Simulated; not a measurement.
# One crystal, many levels of theory: Bi2Te3 (Tellurobismuthite), part 2 of 3

What gap does each level of theory give for Bi2Te3 (Tellurobismuthite), and in what time?

Density functionals, hybrids and G0W0, plane waves, PAW. Known limits of the many-body steps: finite bands, screening cutoff and k mesh; no spin-orbit coupling in G0W0; band order with spin-orbit coupling not checked; large ε∞ on the G0W0 mesh.

So far. Step 5 (r2SCAN on the 6×6×6 mesh): Over mesh and listed points the gap is 0.520 eV, direct, at k = Γ. r2SCAN against LDA: 0.520 − 0.210 = +0.310 eV. The runs also differ in plane-wave cutoff (420 eV and 500 eV), so how much of this comes from the functional alone is not known. Step 6 (HSE06 on the 4×4×4 mesh): Over mesh and listed points the gap is 0.641 eV, direct, at k = Γ. HSE06 against LDA: 0.641 − 0.210 = +0.431 eV.

In doubt: masses and optical values from hybrid runs of this build are listed as unsure (step 10), which bears on the screening that GW takes from such a start.

## (7) PBE0 on the 4×4×4 mesh

PBE0 mixes in a quarter of exact exchange at all distances.

This step: DFT, PBE0, plane waves, PAW.

The input, input.yaml:

```yaml
crystal:
  lattice:
    - [2.193, 1.2661291403, 10.1656666667]
    - [-2.193, 1.2661291403, 10.1656666667]
    - [0.0, -2.5322582807, 10.1656666667]
  atoms:
    - { symbol: Bi, position: [0.4, 0.4, 0.4] }
    - { symbol: Bi, position: [0.6, 0.6, 0.6] }
    - { symbol: Te, position: [0.0, 0.0, 0.0] }
    - { symbol: Te, position: [0.2095, 0.2095, 0.2095] }
    - { symbol: Te, position: [0.7905, 0.7905, 0.7905] }
kpoints:
  mp_grid: { grid: [4, 4, 4] }
  band_path:
    path:
      - [0.0, 0.0, 0.0]
      - [0.5, 0.5, 0.5]
      - [0.82299161, 0.17700839, 0.5]
      - [0.5, -0.17700839, 0.17700839]
      - [0.5, 0.0, 0.0]
      - [0.3385042, -0.3385042, 0.0]
      - [0.6614958, 0.0, 0.3385042]
      - [0.5, 0.0, 0.5]
    npoints: 1
hamiltonian:
  xc: pbe0
scf:
  occupations: { method: fixed }
  n_extra_bands: 5
output:
  eigenvalues: true
  write_density: true
  write_potential: true
  elf: true
  volumetric_format: npy
```

The run is started by

```bash
dft run input.yaml --threads 3 --pin off --max-ram 92160MiB --backend cuda --events-out ev --progress --plain --runs-dir out --devices 1 --max-vram 13GiB  # rebuilt from the run's record
```

Numbers of over 12 decimals in the logs are rounded to 6 here.

Output:

```text
[...]
GPUs: using 1 of 1 available (devices: 1).
[...]
GPU FFT provider: cuFFT
GPU libraries: cuBLAS 13.8.2, cuFFT 12.4.0, cuSOLVER 12.3.4
Crystal: 5 atoms, lattice volume = 169.357 Å³
Basis set: ecut = 420 eV, 3345 PW (Γ), FFT grids on a1−a2, a2, −a2+a3
Bands: 44, of which v1, the nominal top of the filled ones, is band 39 counted from 1 (38 counted from 0)
Symmetry: 12 space group operations
[...]
k-points: 13 of 64
[...]
Fermi energy:    8.815057 eV
[...]
--- Band table (eV; the first three rows and the last of 13) ---
  k-point 0: bands = [... 35 lower, 6.7656, 7.7317, 7.7317, 8.8151, 9.9772, 10.2840, 10.2840, 11.8242, ... 1 higher]
  k-point 1: bands = [... 35 lower, 6.5444, 7.6016, 7.8029, 8.1065, 10.7258, 11.1797, 11.2015, 12.3980, ... 1 higher]
  k-point 2: bands = [... 35 lower, 5.4047, 6.0188, 7.6702, 8.2164, 10.2657, 10.7407, 12.6576, 12.6722, ... 1 higher]
  k-point 12: bands = [... 35 lower, 7.1787, 7.4145, 7.4145, 8.3669, 10.5257, 10.8195, 10.8195, 11.4149, ... 1 higher]
[key lines of the parts left out:]
Free energy (F): -45745.988590 eV
```

It took 32 s on 1 × NVIDIA H100 80GB HBM3 (shared by 6 runs) with 3 threads of AMD EPYC 7R13 (Zen 3), shared host; peak memory 1.9 GiB; 62 s of CPU time.

Numbers from this step:

* gap: 1.162 eV
* valence top at: Γ
* conduction bottom at: Γ
* least direct gap: 1.162 eV
* exact-exchange fraction: 0.25

Over mesh and listed points the gap is 1.162 eV, direct, at k = Γ. PBE0 against HSE06: 1.162 − 0.641 = +0.521 eV, with the same mesh, files and cutoff, and both edges at the same k points.

## (8) DDH-PBE0 on the 4×4×4 mesh

The input asks for a share of exact exchange of one over the crystal's ε∞, which the program works out first.

This step: DFT, dielectric-dependent PBE0 (fraction 1/eps_inf of PBE), plane waves, PAW.

Edit input.yaml of step 7 so:

```diff
@@ -11,2 +11,3 @@
     - { symbol: Te, position: [0.7905, 0.7905, 0.7905] }
+  host: atoms
 kpoints:
@@ -25,3 +26,6 @@
 hamiltonian:
-  xc: pbe0
+  xc:
+    exchange: pbe
+    correlation: pbe
+    exx: { coeff: inverse_dielectric }
 scf:
```

Output:

```text
[...]
the fraction of exact exchange is that of a crystal of Bi2Te3
GPUs: using 1 of 1 available (devices: 1).
[...]
a weight of exact exchange comes from the crystal, and the text's number only plans the run
Solving k-mesh 4×4×4 for the fraction of exact exchange
[...]
Fermi energy:    9.269225 eV
[...]
--- Band table (eV; the first three rows and the last of 13) ---
  k-point 0: bands = [... 35 lower, 7.5218, 8.3792, 8.3792, 9.2692, 9.6426, 9.9970, 9.9970, 11.3410, ... 1 higher]
  k-point 1: bands = [... 35 lower, 7.2170, 8.2620, 8.3760, 8.6413, 10.3714, 10.7862, 10.8201, 11.8877, ... 1 higher]
  k-point 2: bands = [... 35 lower, 6.3041, 6.8125, 8.3283, 8.7492, 9.9285, 10.4083, 12.1237, 12.1596, ... 1 higher]
  k-point 12: bands = [... 35 lower, 7.8238, 8.0856, 8.0856, 8.8254, 10.1945, 10.4853, 10.4853, 11.0056, ... 1 higher]
[key lines of the parts left out:]
Free energy (F): -45735.314291 eV
```

It took 2.6 min on 1 × NVIDIA H100 80GB HBM3 (shared by 6 runs) with 3 threads; peak memory 6.5 GiB.

This step gave:

```
gap                     : 0.3734 eV
valence top at          : Γ
conduction bottom at    : Γ
least direct gap        : 0.3734 eV
exact-exchange fraction : 0.02564
```

Over mesh and listed points the gap is 0.373 eV, direct, at k = Γ. DDH-PBE0 against PBE0: 0.373 − 1.162 = −0.789 eV, with the same mesh, files and cutoff, and both edges at the same k points.

## (9) G0W0@PBE, 4×4×4 mesh, 1087 empty bands, screening to 200 eV

G0W0 replaces the xc potential by a self-energy built once from the orbitals of the start. Levels are corrected in the window of bands that the input names, at points of the mesh.

This step: G0W0 on PBE, plane waves, PAW.

The input, input.yaml:

```yaml
crystal:
  lattice:
    - [2.193, 1.2661291403, 10.1656666667]
    - [-2.193, 1.2661291403, 10.1656666667]
    - [0.0, -2.5322582807, 10.1656666667]
  atoms:
    - { symbol: Bi, position: [0.4, 0.4, 0.4] }
    - { symbol: Bi, position: [0.6, 0.6, 0.6] }
    - { symbol: Te, position: [0.0, 0.0, 0.0] }
    - { symbol: Te, position: [0.2095, 0.2095, 0.2095] }
    - { symbol: Te, position: [0.7905, 0.7905, 0.7905] }
kpoints:
  mp_grid: { grid: [4, 4, 4] }
hamiltonian:
  xc: pbe
scf:
  occupations: { method: fixed }
gw:
  n_empty_bands: 1087
  ecut_chi: 200.0
  qp_bands: [v2, c2]
  qp_kpoints: band_edges
  screening: { model: contour_deformation }
```

Output:

```text
GPUs: using 1 of 1 available (devices: 1).
[...]
GPU FFT provider: cuFFT
GPU libraries: cuBLAS 13.8.2, cuFFT 12.4.0, cuSOLVER 12.3.4
Crystal: 5 atoms, lattice volume = 169.357 Å³
Basis set: ecut = 420 eV, 3345 PW (Γ)
Bands: 47, of which v1, the nominal top of the filled ones, is band 39 counted from 1 (38 counted from 0)
Symmetry: 12 space group operations
[...]
k-points: 13 of 64
[...]
2    41     10.3731    -9.9764    -3.1687   -12.9172  0.7565    10.1460    10.1452  root
[...]
12    38      8.1598   -15.2913     1.1743   -13.6238  0.7278     7.6568     7.6666  root
    12    39      8.8749   -14.5522     0.1158   -14.0205  0.7474     8.4508     8.4589  root
    12    40     10.1603   -10.2181    -3.2724   -13.2340  0.7493     9.9048     9.9038  root
    12    41     10.4495   -10.2434    -3.3257   -13.3376  0.7443    10.2186    10.2180  root
[key lines of the parts left out:]
SCF converged after 7 iterations
Free energy (F): -45734.111013 eV
Fermi energy:    9.314846 eV
```

It took 2.2 min on 1 × NVIDIA H100 80GB HBM3 (shared by 6 runs) with 3 threads; peak memory 4.5 GiB; 3.8 min of CPU time.

This step gave:

* bands summed: 1126
* RPA ε∞ on this mesh (eigenvalues): 47.39, 47.39, 54.40
* plane waves in the screening matrix: 1073
* G0W0 gap over the corrected points: 0.5218 eV
* k of the valence top: 0, 0, 0
* k of the conduction bottom: 0, 0, 0
* starting gap on the mesh: 0.2971 eV
* Z at the valence top: 0.7519
* Z at the conduction bottom: 0.7698
* least direct G0W0 gap over the corrected points: 0.5218 eV

Over 8 of 13 irreducible mesh points the G0W0 gap is 0.522 eV, direct, at k = Γ. The PBE gap of this run on the mesh is 0.297 eV. The two states that bound the G0W0 gap lie that far apart at the start, so the correction of the gap is 0.522 − 0.297 = +0.225 eV.

## (10) G0W0@HSE06, 4×4×4 mesh, 1087 empty bands, screening to 200 eV

This step: G0W0 on HSE06, plane waves, PAW.

Edit input.yaml of step 9 so:

```diff
@@ -14,3 +14,3 @@
 hamiltonian:
-  xc: pbe
+  xc: hse06
 scf:
```

Output:

```text
GPUs: using 1 of 1 available (devices: 1).
[...]
GPU FFT provider: cuFFT
GPU libraries: cuBLAS 13.8.2, cuFFT 12.4.0, cuSOLVER 12.3.4
Crystal: 5 atoms, lattice volume = 169.357 Å³
Basis set: ecut = 420 eV, 3345 PW (Γ)
Bands: 47, of which v1, the nominal top of the filled ones, is band 39 counted from 1 (38 counted from 0)
Symmetry: 12 space group operations
[...]
k-points: 13 of 64
[...]
2    40      9.9884    -9.5735    -3.2037   -12.5159  0.7858     9.7279     9.7271  root
     2    41     10.4451    -9.7665    -3.1759   -12.6979  0.7769    10.2014    10.2006  root
[...]
12    38      7.7182   -15.3130     1.1064   -14.0231  0.7527     7.5339     7.5347  root
    12    39      8.6462   -14.8217     0.1922   -14.3728  0.7689     8.3881     8.3894  root
    12    40     10.2365    -9.7995    -3.3661   -12.8960  0.7731     9.9684     9.9670  root
    12    41     10.5176   -10.0140    -3.3219   -13.0858  0.7676    10.2688    10.2675  root
[key lines of the parts left out:]
Free energy (F): -45754.817588 eV
Fermi energy:    9.072584 eV
```

Wall time 5.3 min (1 × NVIDIA H100 80GB HBM3 (shared by 6 runs) with 3 threads); peak memory 5.2 GiB; 7.2 min of CPU time.

This step gave:

- bands summed: 1126
- RPA ε∞ on this mesh (eigenvalues): 25.73, 29.81, 29.81
- plane waves in the screening matrix: 1073
- G0W0 gap over the corrected points: 0.6575 eV
- k of the valence top: 0, 0, 0
- k of the conduction bottom: 0, 0, 0
- starting gap on the mesh: 0.6414 eV
- Z at the valence top: 0.7722
- Z at the conduction bottom: 0.7870
- least direct G0W0 gap over the corrected points: 0.6575 eV

Over 8 of 13 irreducible mesh points the G0W0 gap is 0.658 eV, direct, at k = Γ. The HSE06 gap of this run on the mesh is 0.641 eV. The two states that bound the G0W0 gap lie that far apart at the start, so the correction of the gap is 0.658 − 0.641 = +0.017 eV. G0W0@HSE06 against G0W0@PBE with 1126 bands: 0.658 − 0.522 = +0.136 eV, with the same mesh, files and cutoffs, and both edges at the same k points.

## (11) G0W0@r2SCAN, 4×4×4 mesh, 1087 empty bands, screening to 200 eV

This step: G0W0 on r2SCAN, plane waves, PAW.

Edit input.yaml of step 10 so:

```diff
@@ -14,3 +14,3 @@
 hamiltonian:
-  xc: hse06
+  xc: r2scan
 scf:
```

Output:

```text
GPUs: using 1 of 1 available (devices: 1).
[...]
GPU FFT provider: cuFFT
GPU libraries: cuBLAS 13.8.2, cuFFT 12.4.0, cuSOLVER 12.3.4
Crystal: 5 atoms, lattice volume = 169.357 Å³
Basis set: ecut = 500 eV, 4261 PW (Γ), exchange–correlation on 320×320×320 points (64 copies of the dense FFT grid, shifted against one another)
Bands: 47, of which v1, the nominal top of the filled ones, is band 39 counted from 1 (38 counted from 0)
[...]
2    41     10.3511    -9.9632    -3.1570   -12.9658  0.7636    10.1971    10.1967  root
[...]
12    38      7.9186   -15.3529     1.1806   -13.8689  0.7375     7.6112     7.6152  root
    12    39      8.8268   -14.8650     0.2284   -14.2763  0.7552     8.4624     8.4666  root
    12    40     10.2149    -9.9540    -3.3486   -13.0650  0.7594     9.9785     9.9773  root
    12    41     10.4035   -10.1964    -3.3050   -13.3539  0.7534    10.2565    10.2559  root
[key lines of the parts left out:]
SCF converged after 7 iterations
Free energy (F): -45807.852823 eV
Fermi energy:    9.224438 eV
```

It took 2.6 min on 1 × NVIDIA H100 80GB HBM3 (shared by 6 runs) with 3 threads; peak memory 6.1 GiB; 4.5 min of CPU time.

This step gave:

```
bands summed                                    : 1126
RPA ε∞ on this mesh (eigenvalues)               : 30.37, 39.38, 39.38
plane waves in the screening matrix             : 1073
G0W0 gap over the corrected points              : 0.6123 eV
k of the valence top                            : 0, 0, 0
k of the conduction bottom                      : 0, 0, 0
starting gap on the mesh                        : 0.5229 eV
Z at the valence top                            : 0.7582
Z at the conduction bottom                      : 0.7745
least direct G0W0 gap over the corrected points : 0.6123 eV
```

Over 8 of 13 irreducible mesh points the G0W0 gap is 0.612 eV, direct, at k = Γ. The r2SCAN gap of this run on the mesh is 0.523 eV. The two states that bound the G0W0 gap lie that far apart at the start, so the correction of the gap is 0.612 − 0.523 = +0.089 eV. G0W0@r2SCAN against G0W0@HSE06 with 1126 bands: 0.612 − 0.658 = −0.046 eV. The runs also differ in plane-wave cutoff (420 eV and 500 eV), so how much of this comes from the start alone is not known.

(Part 2 of 3 ends here.)

[Paths, hosts, dates, memory and timing lines, banners, echoed tables and standing remarks are left out of the program output.]

[Logs are printed without paths, hosts, clocks, repeated set-up lines and the standing remarks that a program may print on its own settings, such as how far it seeks lower states.]

[Runs of the session that timed out or met a known fault of the program may be left out.]

[Cells called generated may have been cut or substituted from an entry of the Crystallography Open Database or the Materials Project.]

[Hosts, paths, dates, database ids (printed as entryN), source tags and the programs' standing remarks are cut or masked in the printed files.]

[Where an RPA ε∞ is given, it is that of the G0W0 mesh and is not shown converged in it. Names of k-points follow the symmetry that the program found, which can be lower than the space group named. Band edges on a path are those of the sampled points; other points can move an edge, and change direct to indirect where valleys lie close.]

[Hybrid gaps are those of their k-mesh and are not shown converged in it.]
